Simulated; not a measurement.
**How Ba2HN absorbs and reflects light**

Wanted: where Ba2HN starts to absorb, how strongly, and its refractive index.

Main program and level: unnamed code; DFT, PBE, plane-wave PAW, default files, scalar-relativistic, independent-particle optical response without local fields.

## (1) The structure

It takes space group R-3m (No. 166, trigonal). The conventional cell has a = 4.026 Å, b = 4.026 Å, c = 20.493 Å, α = 90.00°, β = 90.00°, γ = 120.00°. Nearest to Ba lie 3 N at 2.77 Å and 3 H at 3.01 Å. Nearest to N lie 6 Ba at 2.77 Å. Nearest to H lie 6 Ba at 3.01 Å. Farther neighbours and most contacts between anions are not listed.

## (2) Ground state and bands

First the ground state: is it a metal or has it a gap?

This step: DFT, PBE, plane-wave PAW, default files, scalar-relativistic, ground state.

File input.yaml:

```yaml
crystal:
  lattice:
    - [2.013, 1.1622060919, 6.831]
    - [-2.013, 1.1622060919, 6.831]
    - [0.0, -2.3244121838, 6.831]
  atoms:
    - { symbol: Ba, position: [0.75996, 0.75996, 0.75996] }
    - { symbol: Ba, position: [0.24004, 0.24004, 0.24004] }
    - { symbol: "N", position: [0.5, 0.5, 0.5] }
    - { symbol: H, position: [0.0, 0.0, 0.0] }
kpoints:
  mp_grid: { grid: [7, 7, 7] }
  band_path:
    path:
      - [[0.0, 0.0, 0.0], [0.5, 0.0, 0.0], [0.5, 0.18596441, -0.18596441]]
      - [[0.81403559, 0.5, 0.18596441], [0.5, 0.5, 0.5], [0.0, 0.0, 0.0], [0.3429822, 0.0, -0.3429822]]
      - [[0.6570178, 0.3429822, 0.0], [0.5, 0.5, 0.0], [0.6570178, 0.6570178, 0.18596441], [0.5, 0.5, 0.5]]
      - [[0.5, 0.0, 0.0], [0.81403559, 0.3429822, 0.3429822]]
    npoints: 6
scf:
  occupations: { method: fermi_dirac, width: 0.05 }
  n_extra_bands: 8
hamiltonian:
  xc: pbe
  pseudopotentials: { kind: paw }
output:
  forces: true
  stress: true
  populations: true
  write_bands: true
  write_density: true
  write_potential: true
  elf: true
  volumetric_format: npy
```

On the command line:

```sh
$ dft run input.yaml --threads 4 --pin off --max-ram 8192MiB --backend cpu --events-out ev --progress --plain --runs-dir out
```

Numbers of over 12 decimals in the logs are rounded to 6 here.

What it wrote:

```text
basis.fft_grid_basis auto: the FFT boxes are laid along the combinations [[1, -1, 0], [0, 1, 0], [0, -1, 1]] of the cell's own vectors, 4.026, 7.216 and 4.026 Å long. The dense box has 27×50×27 points. Along the cell's own vectors, as sized, it would have 50×50×50, 3.43 times as many. Of the 12 symmetry operations that the crystal satisfies within crystal.symmetry.tolerance (time reversal apart; of a slab, those that [...]
scf.n_extra_bands = 8 over 13 filled bands (N_el = 26.0): the run solves 21 bands
Engine: dft, x86_64-unknown-linux-gnu
Pseudopotentials: kind: paw
Pseudopotential: Ba, paw, valence charge 10, recommended cutoff 420 eV (normal), Ba.paw
Pseudopotential: N, paw, valence charge 5, recommended cutoff 420 eV (normal), N.paw
Pseudopotential: H, paw, valence charge 1, recommended cutoff 420 eV (normal), H.paw
Functional definition: PBE
  parameter kappa = 0.804
  parameter beta = 0.066725
  exchange = pbe_x(kappa = kappa, mu = beta*pi^2/3)
  correlation = pbe_c(beta = beta)
Crystal: 4 atoms, lattice volume = 95.888 Å³
Basis set: ecut = 420 eV, 1895 PW (Γ), FFT grids on a1−a2, a2, −a2+a3, exchange–correlation on 54×100×54 points (8 copies of the dense FFT grid, shifted against one another)
Bands: 21, of which v1, the nominal top of the filled ones, is band 13 counted from 1 (12 counted from 0)
Symmetry: 12 space group operations
Space group: R-3m (ITA 166), of the structure as read, at distance tolerance 4.6e-5 Å
k-points: 44 of 343
Non-local potential: Ba, projectors of the file, l = 0: 3, l = 1: 2, l = 2: 2, l = 3: 2
Non-local potential: N, projectors of the file, l = 0: 2, l = 1: 2, l = 2: 1
Non-local potential: H, projectors of the file, l = 0: 2, l = 1: 1
PAW form: soft (Blöchl's): semilocal exchange-correlation on the pseudo side does not see the compensation charge
PAW one-centre angular grid: Ba, 194 points (default); XC on 64 Gauss nodes
PAW one-centre angular grid: N, 110 points (default); XC on 64 Gauss nodes
PAW one-centre angular grid: H, 110 points (default); XC on 64 Gauss nodes
Initial density: superposition of atomic densities (neutral atoms: chi_scale 0, normalization atom), corrected by the library's trained network
Initial wavefunctions: pseudopotential atomic-orbital guess
Functional: x = pbe(κ = 0.804, μ = 0.219515), c = pbe(β = 0.066725)
SCF iter   1: F=—  HF=-12300.989060 eV  |F-HF|=—  |Δ(HF+E_count)|=         —  Δρ=1.59e-3  dr2=2.65e-3  ethr=1.77e-3  ⟨swp⟩=7.4  Hψ=5816  notcnv=0  defer=23
preconditioner: auto → Resta (q_TF=auto, 2.195 Å⁻¹)  ε∞=3.1  [insulator: Δε(μ)=1.212 eV  Ē_g=12.262 eV  σ=0.050 eV  W_gap=1.00  n_scr=22 (ndim 8)  ℏωp=17.8 eV  f_vac=0.000  D(μ)=0.00/eV (n_scr^D=0)  ε∞_Penn≈3.1]
SCF iter   2: F=—  HF=-12300.989689 eV  |F-HF|=—  |Δ(HF+E_count)|=   6.29e-4  Δρ=7.58e-4  dr2=1.10e-3  ethr=1.02e-5  ⟨swp⟩=2.0  Hψ=1633  notcnv=0  defer=44
SCF iter   3: F=—  HF=-12300.989710 eV  |F-HF|=—  |Δ(HF+E_count)|=   2.03e-5  Δρ=3.99e-4  dr2=2.57e-4  ethr=4.23e-6  ⟨swp⟩=2.2  Hψ=934  notcnv=0  defer=44
SCF iter   4: F=—  HF=-12300.989828 eV  |F-HF|=—  |Δ(HF+E_count)|=   1.18e-4  Δρ=1.12e-4  dr2=2.03e-5  ethr=9.90e-7  ⟨swp⟩=2.1  Hψ=1245  notcnv=0  defer=44
SCF iter   5: F=—  HF=-12300.989840 eV  |F-HF|=—  |Δ(HF+E_count)|=   1.26e-5  Δρ=2.54e-5  dr2=1.53e-6  ethr=7.82e-8  ⟨swp⟩=3.0  Hψ=1422  notcnv=0  defer=44
SCF iter   6: F=—  HF=-12300.989840 eV  |F-HF|=—  |Δ(HF+E_count)|=   1.90e-7  Δρ=7.81e-6  dr2=1.56e-7  ethr=5.88e-9  ⟨swp⟩=2.7  Hψ=1447  notcnv=0  defer=44
SCF iter   7: F=-12300.989840 eV  HF=-12300.989840 eV  |F-HF|=1.48e-8  |Δ(HF+E_count)|=   1.04e-8  Δρ=2.37e-6  dr2=1.91e-8  ethr=3.85e-10  ⟨swp⟩=13.0  Hψ=6910  notcnv=0
SCF 1 converged in 7 iterations: F = -12300.989840 eV  dr2 = 1.91e-8
  greatest PAW one-centre occupation: 0.956 electrons in one spin orbital (limit 2), on the Ba atom at site 1 (counted from 0), in its partial waves of l = 0
NSCF: frozen V_eff on 58 k-points
SCF converged after 7 iterations
Free energy (F): -12300.989840 eV
Harris-Foulkes:  -12300.989840 eV  (|F-HF|=1.48e-8)
Internal energy: -12300.989839 eV  (E = F + TS)
E sigma→0 (E₀):  -12300.989839 eV
Entropy (-TS):   -0.000001 eV (-0.000 meV/atom)
Fermi energy:    8.381886 eV
--- Per-component energies (eV) ---
  E_band       = -79.854409
  E_kinetic    = 479.436974
  E_local      = -901.943892  (includes V_loc(G=0)·N_el)
  E_nonlocal   = 161.512296
  E_hartree    = 316.291005
  E_xc         = -406.641421
  E_vxc        = -361.123985  (∫ρ·V_xc dr)
  E_paw        = -10578.728722  (= ΣΔE_a)
  E_vpaw       = -90.314004  (= ΣTr[D̂ρ^β])
  E_aug_tail   = -0.001006  (compensation charges beyond the density's cutoff)
  E_ewald      = -1370.915073
  E_smearing   = -0.000001  (= −TS)
  E_closure    = 0.000000  (closes the sum)
  Σ components = -12300.989840   (vs F -12300.989840, Δ=0.00e0)
--- Forces (eV/Å), atoms counted from 1 ---
  atom   1  Ba     0.00000000    -0.00000000     0.06890569
  atom   2  Ba     0.00000000     0.00000000    -0.06890569
  atom   3  N     -0.00000000     0.00000000    -0.00000000
  atom   4  H      0.00000000     0.00000000    -0.00000000
  max |Σ_I F_I| component: 1.79e-29 eV/Å
--- Stress (GPa, compression-positive) ---
        0.076770       0.000000       0.000000
        0.000000       0.076770       0.000000
        0.000000      -0.000000       0.404562
  P = ⅓ Tr σ = 0.1860 GPa (1.860 kbar)
--- Band table (eV; the first three rows and the last of 44) ---
  k-point 0: bands = [... 9 lower, 4.8536, 6.2972, 7.1277, 7.1277, 10.9341, 11.0723, 11.3566, 11.3566, ... 4 higher]
  k-point 1: bands = [... 9 lower, 4.8515, 6.5991, 7.2174, 7.3308, 10.3776, 10.9069, 11.2454, 11.5607, ... 4 higher]
  k-point 2: bands = [... 9 lower, 5.0711, 7.0329, 7.3713, 7.3726, 9.7366, 10.4550, 11.1576, 12.0264, ... 4 higher]
  k-point 43: bands = [... 9 lower, 4.9417, 6.9216, 7.1052, 7.2256, 9.9241, 10.1887, 11.3608, 11.8663, ... 4 higher]
--- Löwdin populations: 4 sites ---
  site symbol       q [e]
     0     Ba      8.4360
     1     Ba      8.4360
     2      N      6.6902
     3      H      1.6370
  spilling = 0.030800 (of n_electrons = 26.000000)
```

Run time: 1.8 s. Hardware: 4 threads of Intel Xeon Platinum 8488C (Sapphire Rapids), shared host; peak memory 0.48 GiB.

Numbers from this step:

```
free energy                  : -12300.9898 eV
Fermi energy                 : 8.382 eV
gap by band count            : 1.210 eV
electrons                    : 26
symmetry operations          : 12
pressure                     : 0.1860 GPa
volume                       : 95.89 Å³
gap on the path              : 1.083 eV
least direct gap on the path : 1.365 eV
```

There is a gap, 1.08 eV on the path, so no carriers' term is needed. The cell is left with a pressure of 0.2 GPa and forces up to 0.07 eV/Å, as it stands unrelaxed at this level.

The electronic bands at the labelled points (eV, zero at the Fermi level; v1 is the highest filled band, c1 the lowest empty one):

```
    point     v4     v3     v2     v1    c1    c2    c3    c4
        Γ  -3.53  -2.08  -1.25  -1.25  2.55  2.69  2.98  2.98
  halfway  -3.38  -1.43  -1.04  -1.00  1.51  2.11  2.78  3.52
        L  -3.16  -1.34  -0.92  -0.59  0.81  1.95  2.60  3.77
  halfway  -3.04  -1.19  -1.02  -0.67  1.25  1.98  2.15  3.72
       B1  -3.11  -1.05  -0.88  -0.74  1.32  1.65  2.79  2.99
jump to B  -3.11  -1.05  -0.88  -0.74  1.32  1.65  2.79  2.99
  halfway  -3.31  -1.25  -1.22  -0.87  1.19  1.72  2.67  3.46
        Z  -3.60  -1.50  -1.23  -1.23  1.10  2.77  3.11  3.11
  halfway  -3.57  -1.82  -1.24  -1.24  1.70  2.81  3.06  3.06
        Γ  -3.53  -2.08  -1.25  -1.25  2.55  2.69  2.98  2.98
  halfway  -3.29  -1.29  -1.02  -0.96  1.65  1.79  2.50  3.39
        X  -3.09  -1.07  -0.84  -0.80  1.32  1.72  2.77  2.97
jump to Q  -3.09  -1.07  -0.84  -0.80  1.32  1.72  2.77  2.97
  halfway  -3.09  -1.50  -0.84  -0.81  0.80  1.81  3.19  3.34
        F  -2.98  -1.80  -1.01  -0.88  0.50  1.96  3.40  4.15
  halfway  -3.00  -1.78  -1.00  -0.85  0.53  1.92  3.36  4.16
       P1  -3.04  -1.71  -0.99  -0.77  0.59  1.84  3.25  4.18
  halfway  -3.32  -1.43  -1.11  -1.08  1.15  1.94  2.75  3.90
        Z  -3.60  -1.50  -1.23  -1.23  1.10  2.77  3.11  3.11
jump to L  -3.16  -1.34  -0.92  -0.59  0.81  1.95  2.60  3.77
  halfway  -3.12  -1.48  -0.94  -0.65  0.76  1.80  2.89  4.12
        P  -3.04  -1.71  -0.99  -0.77  0.59  1.84  3.25  4.18
```

ELF in the ac plane of the conventional cell at fractional y = 0.000, with atoms of Ba and N and H within 0.2 Å of it. It is the smooth field of the valence electrons, not physical close to the nuclei.

Ten even steps from '0' (0.02) to '9' (0.99), each cell a mean:
```
99852000013689
32102345421012
00001334321000
00011233221000
66531244322356
13784100026862
67763100015776
22111244310122
00000112110000
00001355431000
65311355431245
57763100124776
67752111113676
43212466531124
00001234320000
00001122210000
43211133211234
56874100026875
24774111125763
55321345421245
00001222211000
00002344431000
43201234321124
99963000014899
```

Valence density in the ac plane of the conventional cell at fractional y = 0.000, with atoms of Ba and N and H within 0.2 Å of it. It is the smooth field of the valence electrons, not physical close to the nuclei.

Values in e/Å³, 24 rows by 14 columns, each cell a mean:
```
0.6 0.4 0.2 0.1 0.1 0.0 0.0 0.0 0.0 0.1 0.1 0.1 0.2 0.4
0.1 0.1 0.1 0.1 0.1 0.2 0.2 0.3 0.2 0.1 0.1 0.1 0.1 0.1
0.0 0.0 0.0 0.1 0.1 0.2 0.3 0.4 0.3 0.2 0.1 0.1 0.0 0.0
0.1 0.1 0.1 0.1 0.1 0.2 0.2 0.2 0.2 0.1 0.1 0.1 0.1 0.1
0.8 0.7 0.5 0.3 0.2 0.1 0.2 0.2 0.2 0.1 0.2 0.4 0.6 0.8
0.6 1.0 1.3 0.9 0.3 0.1 0.1 0.1 0.1 0.2 0.5 1.1 1.3 0.8
1.0 1.0 0.9 0.5 0.2 0.1 0.0 0.0 0.1 0.1 0.3 0.7 1.0 1.0
0.1 0.1 0.1 0.1 0.0 0.1 0.1 0.1 0.1 0.1 0.1 0.1 0.1 0.1
0.0 0.0 0.0 0.0 0.0 0.1 0.1 0.1 0.1 0.1 0.0 0.0 0.0 0.0
0.0 0.0 0.0 0.1 0.1 0.2 0.3 0.3 0.2 0.1 0.1 0.0 0.0 0.0
0.3 0.2 0.2 0.1 0.2 0.2 0.3 0.3 0.3 0.2 0.1 0.1 0.2 0.2
2.6 2.0 1.0 0.4 0.2 0.1 0.1 0.1 0.1 0.1 0.2 0.6 1.4 2.4
2.0 1.5 0.8 0.3 0.2 0.1 0.1 0.1 0.1 0.1 0.2 0.5 1.1 1.8
0.2 0.1 0.1 0.1 0.2 0.2 0.3 0.4 0.3 0.2 0.1 0.1 0.1 0.2
0.0 0.0 0.0 0.0 0.1 0.1 0.2 0.2 0.2 0.1 0.1 0.0 0.0 0.0
0.0 0.0 0.0 0.0 0.0 0.1 0.1 0.1 0.1 0.1 0.0 0.0 0.0 0.0
0.3 0.2 0.1 0.1 0.1 0.1 0.1 0.1 0.1 0.1 0.1 0.1 0.2 0.2
1.0 1.1 1.1 0.6 0.2 0.1 0.0 0.0 0.1 0.1 0.4 0.8 1.1 1.1
0.8 1.1 1.2 0.8 0.3 0.1 0.1 0.1 0.1 0.2 0.5 1.0 1.2 0.9
0.5 0.5 0.3 0.2 0.1 0.2 0.2 0.2 0.2 0.1 0.2 0.2 0.4 0.5
0.0 0.0 0.1 0.1 0.1 0.2 0.2 0.2 0.2 0.2 0.1 0.1 0.0 0.0
0.0 0.0 0.0 0.1 0.2 0.3 0.3 0.4 0.3 0.2 0.1 0.1 0.0 0.0
0.1 0.1 0.1 0.1 0.1 0.1 0.2 0.2 0.2 0.1 0.1 0.1 0.1 0.1
0.8 0.5 0.2 0.1 0.1 0.0 0.0 0.0 0.0 0.0 0.1 0.1 0.3 0.6
```

(Part 1 of 2 ends here.)

[Logs are printed without paths, hosts, clocks, repeated set-up lines and the standing remarks that a program may print on its own settings, such as how far it seeks lower states.]

[Hosts, paths, dates, database ids (printed as entryN), source tags and the programs' standing remarks are cut or masked in the printed files.]
